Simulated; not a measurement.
# BiSe (Fm-3m): following an unstable mode

Aim: this structure of BiSe (Fm-3m) is to be tested for unstable modes, and one is followed downhill.

Program: an electronic-structure code. Level of theory: DFT PBEsol, scalar-relativistic, plane waves, PAW; PAW set soft_1. Results are calculated unless marked as measured.

## Step 1: Set-up

Symmetry: Fm-3m, No. 225, cubic system. The conventional cell has a = 6.061 Å, b = 6.061 Å, c = 6.061 Å, α = 90.00°, β = 90.00°, γ = 90.00°. Nearest to Bi lie 6 Se at 3.03 Å. Se has 6 Bi at 3.03 Å nearest. Farther neighbours and most contacts between anions are not listed.

## Step 2: The dispersion

The cell comes from relaxations at this level that are not shown. Stability and thermal properties need the whole zone. Linear response on a 4×4×4 q mesh gives force constants as far as a supercell of that size would.

input.yaml

```yaml
crystal:
  lattice:
    - [0.0, 3.0302887857, 3.0302887857]
    - [3.0302887857, 0.0, 3.0302887857]
    - [3.0302887857, 3.0302887857, 0.0]
  atoms:
    - { symbol: Bi, position: [0.0, 0.0, 0.0] }
    - { symbol: Se, position: [0.5, 0.5, 0.5] }
kpoints:
  mp_grid: { grid: [12, 12, 12] }
hamiltonian:
  xc: pbesol
  pseudopotentials: { kind: paw, paw: { folder: soft_1 }, xc_functional: pbe }
scf:
  occupations: { method: methfessel_paxton, width: 0.2 }
output:
  eigenvalues: true
phonons:
  method: dfpt
  qmesh: [4, 4, 4]
  temperatures: { t_max: 1000, t_step: 50 }
  qpath:
    path:
      - [[0.0, 0.0, 0.0], [0.5, 0.0, 0.5], [0.625, 0.25, 0.625]]
      - [[0.375, 0.375, 0.75], [0.0, 0.0, 0.0], [0.5, 0.5, 0.5], [0.5, 0.25, 0.75], [0.5, 0.0, 0.5]]
    npoints: 10
```

Run with:

```sh
dft run input.yaml --threads 4 --pin off --max-ram 10240MiB --backend cpu --events-out ev --progress --plain --runs-dir out
```

Numbers of over 12 decimals in the logs are rounded to 6 here.

The log of the run:

```text
Engine: dft, aarch64-unknown-linux-gnu
Pseudopotentials: kind: paw
Pseudopotential: Bi, paw, valence charge 15, recommended cutoff 420 eV (normal), soft_1/Bi.paw
Pseudopotential: Se, paw, valence charge 16, recommended cutoff 420 eV (normal), soft_1/Se.paw
Functional definition: PBEsol
  exchange = pbesol_x
  correlation = pbesol_c
Crystal: 2 atoms, lattice volume = 55.652 Å³
Basis set: ecut = 420 eV, 1067 PW (Γ), exchange–correlation on 60×60×60 points (8 copies of the dense FFT grid, shifted against one another)
Bands: 20, of which v1, the nominal top of the filled ones, is band 16 counted from 1 (15 counted from 0)
Symmetry: 48 space group operations
k-points: 72 of 1728
Non-local potential: Bi, projectors of the file, l = 0: 2, l = 1: 2, l = 2: 2, l = 3: 1
Non-local potential: Se, projectors of the file, l = 0: 2, l = 1: 2, l = 2: 3, l = 3: 1
PAW form: soft (Blöchl's): semilocal exchange-correlation on the pseudo side does not see the compensation charge
PAW frozen core: Bi, regenerated for the run's functional, and the local potential with it (the file was generated under x = pbe(κ = 0.804, μ = 0.219515), c = pbe(β = 0.066725))
PAW frozen core: Se, regenerated for the run's functional, and the local potential with it (the file was generated under x = pbe(κ = 0.804, μ = 0.219515), c = pbe(β = 0.066725))
PAW one-centre angular grid: Bi, 590 points (default); XC on 64 Gauss nodes
PAW one-centre angular grid: Se, 590 points (default); XC on 64 Gauss nodes
Initial density: superposition of atomic densities (chi_scale 0.1, normalization cell, long waves kept (reshape's long-wave potential 0.00 eV rms))
Initial wavefunctions: pseudopotential atomic-orbital guess
Functional: x = pbesol(κ = 0.804, μ = 0.123457), c = pbesol(β = 0.046)
SCF iter   1: F=—  HF=-17669.204036 eV  |F-HF|=—  |Δ(HF+E_count)|=         —  Δρ=2.42e-2  dr2=4.57e-1  ethr=3.10e-3  ⟨swp⟩=5.7  Hψ=6682  notcnv=0
preconditioner: auto → Kerker (q_TF=auto, 2.475 Å⁻¹)  [metal: Δε(μ)=0.026 eV  Ē_g=10.418 eV  σ=0.200 eV  W_gap=0.11  n_scr=14 (ndim 8)  ℏωp=16.5 eV  f_vac=0.000  D(μ)=1.15/eV (n_scr^D=8)]
SCF iter   2: F=—  HF=-17669.082461 eV  |F-HF|=—  |Δ(HF+E_count)|=   1.22e-1  S|Δr|=    0.00e0  Δρ=1.28e-2  dr2=9.74e-2  ethr=1.48e-3  ⟨swp⟩=2.0  Hψ=2286  notcnv=0  defer=24
SCF iter   3: F=—  HF=-17669.048693 eV  |F-HF|=—  |Δ(HF+E_count)|=   3.38e-2  S|Δr|=    0.00e0  Δρ=3.55e-3  dr2=4.95e-3  ethr=3.14e-4  ⟨swp⟩=2.1  Hψ=2836  notcnv=0  defer=24
SCF iter   4: F=—  HF=-17669.047193 eV  |F-HF|=—  |Δ(HF+E_count)|=   1.50e-3  S|Δr|=    0.00e0  Δρ=1.22e-3  dr2=1.04e-3  ethr=1.60e-5  ⟨swp⟩=2.0  Hψ=2654  notcnv=0  defer=24
SCF iter   5: F=—  HF=-17669.047165 eV  |F-HF|=—  |Δ(HF+E_count)|=   2.80e-5  S|Δr|=    0.00e0  Δρ=3.60e-4  dr2=9.65e-5  ethr=3.34e-6  ⟨swp⟩=2.6  Hψ=2451  notcnv=0  defer=24
SCF iter   6: F=—  HF=-17669.047174 eV  |F-HF|=—  |Δ(HF+E_count)|=   8.45e-6  S|Δr|=    0.00e0  Δρ=1.19e-4  dr2=1.28e-5  ethr=3.11e-7  ⟨swp⟩=2.1  Hψ=2539  notcnv=0  defer=24
SCF iter   7: F=—  HF=-17669.047179 eV  |F-HF|=—  |Δ(HF+E_count)|=   5.33e-6  S|Δr|=    0.00e0  Δρ=3.04e-5  dr2=6.34e-7  ethr=4.13e-8  ⟨swp⟩=2.7  Hψ=2358  notcnv=0  defer=24
SCF iter   8: F=—  HF=-17669.047173 eV  |F-HF|=—  |Δ(HF+E_count)|=   5.90e-6  S|Δr|=    0.00e0  Δρ=3.95e-6  dr2=1.14e-8  ethr=2.04e-9  ⟨swp⟩=2.0  Hψ=1796  notcnv=0  defer=24
SCF iter   9: F=—  HF=-17669.047173 eV  |F-HF|=—  |Δ(HF+E_count)|=  1.13e-10  S|Δr|=    0.00e0  Δρ=5.88e-7  dr2=1.54e-10  ethr=3.68e-11  ⟨swp⟩=2.0  Hψ=2557  notcnv=0  defer=24
SCF iter  10: F=-17669.047173 eV  HF=-17669.047173 eV  |F-HF|=7.28e-12  |Δ(HF+E_count)|=  6.91e-11  S|Δr|=    0.00e0  Δρ=7.57e-8  dr2=2.36e-12  ethr=1.00e-12  ⟨swp⟩=5.9  Hψ=7590  notcnv=0
SCF 1 converged in 10 iterations: F = -17669.047173 eV  dr2 = 2.36e-12
  greatest PAW one-centre occupation: 1.000 electrons in one spin orbital (limit 2), on the Se atom at site 1 (counted from 0), in its partial waves of l = 2
phonons: the bands overlap, so this run is a metal and interpolates without the dipole-dipole term. If the crystal is really an insulator or semiconductor, its LO-TO splitting is missing
NSCF: frozen V_eff on 72 k-points
WARN: eigensolver did not converge in 11 slots of this pass, the one above among them; of largest residual over every band (k=40): 1 band(s) unlocked (lowest unlocked band 19, counted from 0; max residual 2.79e-3 eV among the unlocked bands, 2.79e-3 eV over every band); of lowest unlocked band (k=27): band 19
NSCF: frozen V_eff on 163 k-points
DFPT response loops at q = (0, 0, 0) (fractional): preconditioner auto → Kerker (q_TF=auto, 2.475 Å⁻¹) (partly filled bands, converged f_vac=0.003); β = 1.00, the filter's whole step (`scf.mixing.beta` (0.50) is not read by the response loops under this deck's `scf.mixing.preconditioner`; to damp them name `kerker` or `kerker_dos`, under which they read `scf.mixing.beta`, and type it under 1.00, their step now; both keys bind the ground state too); Broyden in place of MSR1
NSCF: frozen V_eff on 1872 k-points
DFPT response loops at q = (0, 0, 0.25) (fractional): mixed as the last ones told, above
NSCF: frozen V_eff on 952 k-points
DFPT response loops at q = (0, 0, -0.5) (fractional): mixed as the last ones told, above
NSCF: frozen V_eff on 1020 k-points
DFPT response loops at q = (0, 0.25, 0.25) (fractional): mixed as the last ones told, above
NSCF: frozen V_eff on 3456 k-points
DFPT response loops at q = (0, 0.25, -0.5) (fractional): mixed as the last ones told, above
NSCF: frozen V_eff on 1872 k-points
DFPT response loops at q = (0, 0.25, -0.25) (fractional): mixed as the last ones told, above
NSCF: frozen V_eff on 560 k-points
DFPT response loops at q = (0, -0.5, -0.5) (fractional): mixed as the last ones told, above
NSCF: frozen V_eff on 1020 k-points
DFPT response loops at q = (0.25, -0.5, -0.25) (fractional): mixed as the last ones told, above
SCF converged after 10 iterations
Stability not checked: this state was not tested for a lower state beside it, because cold or Methfessel-Paxton smearing, or corrected tetrahedra, fill the levels in a way that the test cannot read (fill_not_monotonic; see scf.lower_state_search)
Free energy (F): -17669.047173 eV
Harris-Foulkes:  -17669.047173 eV  (|F-HF|=7.28e-12)
Internal energy: -17669.048600 eV  (E = F + TS)
E sigma→0 (E₀):  -17669.047530 eV
Entropy (-TS):   0.001427 eV (0.713 meV/atom)
Fermi energy:    10.389057 eV
--- Per-component energies (eV) ---
  E_band       = -467.083131
  E_kinetic    = 362.934736
  E_local      = -3857.159228  (includes V_loc(G=0)·N_el)
  E_nonlocal   = 58.510143
  E_hartree    = 1836.834920
  E_xc         = -235.385093
  E_vxc        = -221.640835  (∫ρ·V_xc dr)
  E_paw        = -12594.618942  (= ΣΔE_a)
  E_vpaw       = -483.397628  (= ΣTr[D̂ρ^β])
  E_aug_tail   = -0.000101  (compensation charges beyond the density's cutoff)
  E_ewald      = -3241.263282
  E_core_change = 1.098246  (= ΣΔE_core)
  E_smearing   = 0.001427  (= −TS)
  E_closure    = -0.000000  (closes the sum)
  Σ components = -17669.047173   (vs F -17669.047173, Δ=0.00e0)
--- Band table (eV; the first three rows and the last of 72) ---
  k-point 0: bands = [... 12 lower, 7.3056, 7.3056, 7.3056, 13.0267, 13.0267, 13.0267, 15.6152, 15.6152]
  k-point 1: bands = [... 12 lower, 7.3251, 7.3251, 7.3886, 12.5721, 12.7300, 12.7300, 15.4751, 15.7667]
  k-point 2: bands = [... 12 lower, 7.3853, 7.3853, 7.5980, 11.6770, 12.0656, 12.0656, 15.3828, 16.1858]
  k-point 71: bands = [... 12 lower, 4.7424, 4.7424, 8.3262, 10.2556, 14.0367, 14.0367, 16.4399, 16.4399]
--- Phonons (Γ-DFPT): 2 representative perturbations + reference (Σ response iterations 6) ---
  ASR residual: 4.951e-5 → 0.000e0 eV/Å²; symmetrization residual: 1.410e-5 eV/Å²
  ASR residual per site (eV/Å²): 3.60e-5 4.95e-5
  Γ frequencies (cm⁻¹): 0.00 0.00 0.00 107.48 107.48 107.48
--- Phonons (arbitrary-q DFPT): 8 irreducible q on the 4×4×4 mesh ---
  q = [0.0000, 0.0000, 0.0000] (star 1, of the zone-centre solve; hermiticity 1.16e-5, symmetrization 6.93e-12): -0.00 -0.00 0.00 107.48 107.48 107.48
  q = [0.0000, 0.0000, 0.2500] (star 8, 2 solved perturbations on 936 of 1728 k-point pairs; hermiticity 1.78e-5, symmetrization 1.40e-11): 44.27 44.27 58.27 84.93 84.93 106.30
  q = [0.0000, 0.0000, -0.5000] (star 4, 2 solved perturbations on 476 of 1728 k-point pairs; hermiticity 3.33e-13, symmetrization 4.32e-12): 64.28 64.28 93.03 116.37 116.37 133.69
  q = [0.0000, 0.2500, 0.2500] (star 6, 4 solved perturbations in 1608 linear systems a pass and spin channel, the states on 510 of 1728 k-point pairs; hermiticity 1.10e-5, symmetrization 6.81e-13): -15.99 -15.99 77.44 86.27 86.27 123.97
  q = [0.0000, 0.2500, -0.5000] (star 24, 4 solved perturbations in 5328 linear systems a pass and spin channel, the states on 1728 of 1728 k-point pairs; hermiticity 2.05e-5, symmetrization 4.08e-12): 51.20 55.57 67.72 89.98 93.15 103.01
  q = [0.0000, 0.2500, -0.2500] (star 12, 4 solved perturbations in 2892 linear systems a pass and spin channel, the states on 936 of 1728 k-point pairs; hermiticity 9.24e-6, symmetrization 3.76e-13): -35.16 65.06 68.72 86.25 115.21 127.92
  q = [0.0000, -0.5000, -0.5000] (star 3, 4 solved perturbations in 886 linear systems a pass and spin channel, the states on 280 of 1728 k-point pairs; hermiticity 1.42e-5, symmetrization 2.39e-12): -43.63 -43.63 28.39 65.41 65.41 74.06
  q = [0.2500, -0.5000, -0.2500] (star 6, 4 solved perturbations in 1544 linear systems a pass and spin channel, the states on 510 of 1728 k-point pairs; hermiticity 4.53e-6, symmetrization 2.92e-12): -14.95 -14.95 70.04 70.04 77.29 118.76
  sum rule: each row above includes the acoustic sum rule's correction from the zone centre's row sums; it moved no ω² by more than (0.41 cm⁻¹)²
  mesh force constants: q→R imaginary residual 2.26e-18; ASR residual 4.951e-5 → 0.000e0 eV/Å²; symmetrization residual 4.441e-15 eV/Å²
  interpolated dispersion: 62 rows × 6 modes
  density of states and harmonic sums: on the 20×20×20 q-mesh, interpolated from the force constants of a 4×4×4 supercell (no non-analytic term)
  largest difference from the sums on the solved wave vectors: F 9.34e-2 eV, S 1.16e-4 and C_V 2.42e-5 eV/K
  zero-point energy: 0.026807 eV/cell   skipped modes (ω ≤ 0): 139, of them read as no rigid motion or as one in doubt: 136 (4.373e-1 modes/cell left out, lowest -43.63 cm⁻¹)   left out of the sums: 7.29e-2 of the cell's modes: C_V's classical limit lies that fraction below 3 k_B per atom; for a crystal, a wire or a layer, F and S can be off by more, and a phonons.interpolated_qmesh denser along its periods is the remedy for the sampling
```

Run time: 5.8 min. Hardware: 4 threads of Arm Neoverse V2, shared host; peak memory 4.2 GiB; 22 min of CPU time.

Numbers from this step:

```
volume per atom                                         : 27.83 Å³
gap on the k-mesh                                       : 0 eV
sum-rule residual before enforcement                    : 4.95e-5 eV/Å²
lowest frequency on the path                            : -43.63 cm⁻¹
point group                                             : m-3m
highest frequency on the path or at a solved wavevector : 133.7 cm⁻¹
highest optical mode at the zone centre (no LO-TO term) : 107.5 cm⁻¹
lowest optical zone-centre mode                         : 107.5 cm⁻¹
lowest mode on the q mesh (acoustic modes at Γ apart)   : -43.63 cm⁻¹
```

Frequencies (cm⁻¹) solved at each irreducible wavevector; negative means imaginary. Frequencies by wavevector, by row:

| q in reciprocal lattice units | star | mode 1 | mode 2 | mode 3 | mode 4 | mode 5 | mode 6 |
| --- | --- | --- | --- | --- | --- | --- | --- |
| 0 0 0 | 1 | 0 | 0 | 0 | 107.5 | 107.5 | 107.5 |
| 0 0 0.25 | 8 | 44.3 | 44.3 | 58.3 | 84.9 | 84.9 | 106.3 |
| 0 0 -0.5 | 4 | 64.3 | 64.3 | 93 | 116.4 | 116.4 | 133.7 |
| 0 0.25 0.25 | 6 | -16 | -16 | 77.4 | 86.3 | 86.3 | 124 |
| 0 0.25 -0.5 | 24 | 51.2 | 55.6 | 67.7 | 90 | 93.2 | 103 |
| 0 0.25 -0.25 | 12 | -35.2 | 65.1 | 68.7 | 86.2 | 115.2 | 127.9 |
| 0 -0.5 -0.5 | 3 | -43.6 | -43.6 | 28.4 | 65.4 | 65.4 | 74.1 |
| 0.25 -0.5 -0.25 | 6 | -14.9 | -14.9 | 70 | 70 | 77.3 | 118.8 |

Interpolated from a 4×4×4 q mesh. Phonon branches along the path, in cm⁻¹:

| point | branch 1 | branch 2 | branch 3 | branch 4 | branch 5 | branch 6 |
| --- | --- | --- | --- | --- | --- | --- |
| Γ | 0 | 0 | 0 | 108 | 108 | 108 |
| halfway | -16 | -16 | 77 | 86 | 86 | 124 |
| X | -44 | -44 | 28 | 65 | 65 | 74 |
| halfway | 12 | 20 | 22 | 66 | 71 | 73 |
| U | -13 | 56 | 66 | 72 | 82 | 94 |
| jump to K | -13 | 56 | 66 | 72 | 82 | 94 |
| halfway | -36 | 59 | 68 | 77 | 104 | 120 |
| Γ | 0 | 0 | 0 | 108 | 108 | 108 |
| halfway | 44 | 44 | 58 | 85 | 85 | 106 |
| L | 64 | 64 | 93 | 116 | 116 | 134 |
| halfway | 57 | 59 | 76 | 94 | 95 | 127 |
| W | -15 | -15 | 70 | 70 | 77 | 119 |
| halfway | -34 | 18 | 60 | 64 | 73 | 86 |
| X | -44 | -44 | 28 | 65 | 65 | 74 |

The phonon branches as a text plot (rows in cm⁻¹):

```
    130 |                    **                 *******
    123 |    ****           *  **              *       ***
    115 |   *               **** *            * ****      **
    108 |***     *         *      ********  ** *    **      *
    100 |  *               *    **  **   ***  *      *
     93 |   *             *       ***     *     ****  *      *
     86 |    **** **     ** ****  **       *** *    *  **
     78 |      ***  *   ** *    *             *      ** ****  *
     71 |    **   ** *************           *         **********
     64 |           **** ******* *             *******      *****
     56 |   *            **     *           * *      ***
     49 |           *   *        ***       * *          *     *
     41 |  *            *         **        *
     34 |                           *     **
     27 |            **             *     *                    **
     19 | *            **            *   *                    *
     12 |              *             *  **               *  **
      4 |                               *
     -3 |*               *            **
    -10 | *               *          *                     *
    -18 |  *******                  *                     **
    -25 |                  *      **                        *  *
    -33 |         **        *** **                           *
    -40 |           ***        *                              ***
         Γ           X  U|K            Γ         L        W     X
```

Symmetry leaves 8 wavevectors to solve. The lowest mode among them, the acoustic zeros apart, lies at q = (0, -0.5, -0.5) and is imaginary, 43.6i cm⁻¹, so the energy falls along it.

## Step 3: The mode frozen in, largest atomic shift 0 Å

The mode followed lies at q = (0, -0.5, -0.5) with frequency 43.6i cm⁻¹ and is 2-fold degenerate, the softest among the wavevectors solved. At small amplitude the distorted cell has space group no. 59 by a symmetry search on the positions. The undistorted cell that holds it gives the zero of energy on the same k mesh.

System of this step: BiSe. It takes space group Fm-3m (No. 225, cubic). Conventional cell: a = 6.061 Å, b = 6.061 Å, c = 6.061 Å, α = 90.00°, β = 90.00°, γ = 90.00°. Bi has 6 Se at 3.03 Å nearest. Nearest to Se lie 6 Bi at 3.03 Å. Farther neighbours and most contacts between anions are not listed.

input.yaml, the sections that differ from step 2:

```yaml
crystal:
  lattice:
    - [0.0, -3.0302887857, -3.0302887857]
    - [0.0, 3.0302887857, -3.0302887857]
    - [6.0605775713, 0.0, 0.0]
  atoms:
    - { symbol: Bi, position: [0.5, 0.5, 0.5] }
    - { symbol: Bi, position: [0.0, 0.0, 0.0] }
    - { symbol: Se, position: [0.5, 0.5, 0.0] }
    - { symbol: Se, position: [0.0, 0.0, 0.5] }
kpoints:
  mp_grid: { grid: [10, 10, 8] }
output:
  forces: true
  stress: true
  eigenvalues: true
# hamiltonian, scf: as in step 2
# phonons: removed
```

The log of the run:

```text
[...]
Crystal: 4 atoms, lattice volume = 111.304 Å³
Basis set: ecut = 420 eV, 2173 PW (Γ), exchange–correlation on 60×60×90 points (8 copies of the dense FFT grid, shifted against one another)
Bands: 38, of which v1, the nominal top of the filled ones, is band 31 counted from 1 (30 counted from 0)
Symmetry: 32 space group operations
[...]
k-points: 105 of 800
[...]
k-point 0: bands = [... 27 lower, 7.3042, 7.3071, 7.3071, 12.7497, 13.0269, 13.0279, 13.0279, 14.1932, ... 3 higher]
  k-point 1: bands = [... 27 lower, 7.2367, 7.2367, 7.5321, 12.3150, 12.8053, 13.0176, 13.0176, 14.1121, ... 3 higher]
  k-point 2: bands = [... 27 lower, 7.0437, 7.0437, 8.0811, 11.0083, 12.9719, 13.0353, 13.0353, 13.5814, ... 3 higher]
  k-point 104: bands = [... 27 lower, 4.7437, 8.3252, 8.3252, 10.2556, 10.2556, 14.0376, 14.0376, 14.0376, ... 3 higher]
[key lines of the parts left out:]
SCF converged after 8 iterations
Free energy (F): -35338.083261 eV
Fermi energy:    10.427312 eV
P = ⅓ Tr σ = 0.0036 GPa (0.036 kbar)
```

It took 5.4 s on 4 threads; peak memory 0.62 GiB.

Numbers from this step:

* pressure: 0.003593 GPa
* energy from the undistorted cell: 0 meV/atom

The run ends at a pressure of 0.00 GPa.

## Step 4: The mode frozen in, largest atomic shift 0.14 Å

The atoms are moved along the unstable eigenvector, the largest shift by 0.14 Å, with the cell fixed.

input.yaml, the sections that differ from step 3:

```yaml
crystal:
  lattice:
    - [0.0, -3.0302887857, -3.0302887857]
    - [0.0, 3.0302887857, -3.0302887857]
    - [6.0605775713, 0.0, 0.0]
  atoms:
    - { symbol: Bi, position: [0.5078457617, 0.5, 0.5] }
    - { symbol: Bi, position: [-0.0078457617, 0.0, 0.0] }
    - { symbol: Se, position: [0.4673315131, 0.5, 0.0] }
    - { symbol: Se, position: [0.0326684869, 0.0, 0.5] }
# kpoints, hamiltonian, scf, output: as in step 3
```

The log of the run:

```text
[...]
Crystal: 4 atoms, lattice volume = 111.304 Å³
Basis set: ecut = 420 eV, 2173 PW (Γ), exchange–correlation on 60×60×90 points (8 copies of the dense FFT grid, shifted against one another)
Bands: 38, of which v1, the nominal top of the filled ones, is band 31 counted from 1 (30 counted from 0)
Symmetry: 8 space group operations
[...]
k-points: 180 of 800
[...]
k-point 0: bands = [... 27 lower, 7.2866, 7.3001, 7.3556, 12.5635, 12.9814, 13.0500, 13.2566, 13.9494, ... 3 higher]
  k-point 1: bands = [... 27 lower, 7.2158, 7.2313, 7.5834, 12.2775, 12.5750, 13.0412, 13.2749, 13.8662, ... 3 higher]
  k-point 2: bands = [... 27 lower, 7.0218, 7.0424, 8.1211, 10.9935, 12.6154, 13.0613, 13.3264, 13.6337, ... 3 higher]
  k-point 179: bands = [... 27 lower, 4.7512, 8.3161, 8.3161, 10.2701, 10.2701, 14.0594, 14.0594, 14.0779, ... 3 higher]
[key lines of the parts left out:]
SCF converged after 8 iterations
Free energy (F): -35338.091579 eV
Fermi energy:    10.449288 eV
P = ⅓ Tr σ = 0.1253 GPa (1.253 kbar)
```

Elapsed: 9.2 s, on 4 threads; peak memory 0.78 GiB; 36 s of CPU time.

This step gave:

- pressure: 0.1253 GPa
- energy from the undistorted cell: -2.033 meV/atom

The energy, extrapolated to zero smearing, is -2.03 meV/atom against the undistorted cell.

The run ends at a pressure of 0.13 GPa, with forces up to 0.086 eV/Å.

## Step 5: Energy along the mode, all amplitudes (two of the runs are shown above)

An imaginary frequency means negative curvature, so the energy should fall and then rise again as anharmonic terms take over.

Numbers from this step:

```
depth at the lowest point sampled  : 2.033 meV/atom
largest atomic shift at that point : 0.14 Å
```

The energy from the parent by largest atomic shift:

| largest atomic shift (Å) | energy from the parent (meV/atom) |
| --- | --- |
| 0.000 | 0 |
| 0.040 | -0.309 |
| 0.080 | -1.08 |
| 0.140 | -2.03 |
| 0.220 | -0.422 |
| 0.320 | 9.45 |

Displacement at unit largest shift by atom:

| atom | x (Å) | y (Å) | z (Å) | size |
| --- | --- | --- | --- | --- |
| Bi1 | 0.000 | -0.170 | -0.170 | 0.240 |
| Bi2 | 0.000 | 0.170 | 0.170 | 0.240 |
| Se3 | 0.000 | 0.707 | 0.707 | 1.000 |
| Se4 | 0.000 | -0.707 | -0.707 | 1.000 |

The lowest of the steps tried is at 0.14 Å, 2.03 meV/atom below the parent; the bottom of the well need not coincide with a step.

(Continued in part 2 of 3.)

[Logs are printed without paths, hosts, clocks, repeated set-up lines and the standing remarks that a program may print on its own settings, such as how far it seeks lower states.]

[Hosts, paths, dates, database ids (printed as entryN), source tags and the programs' standing remarks are cut or masked in the printed files.]
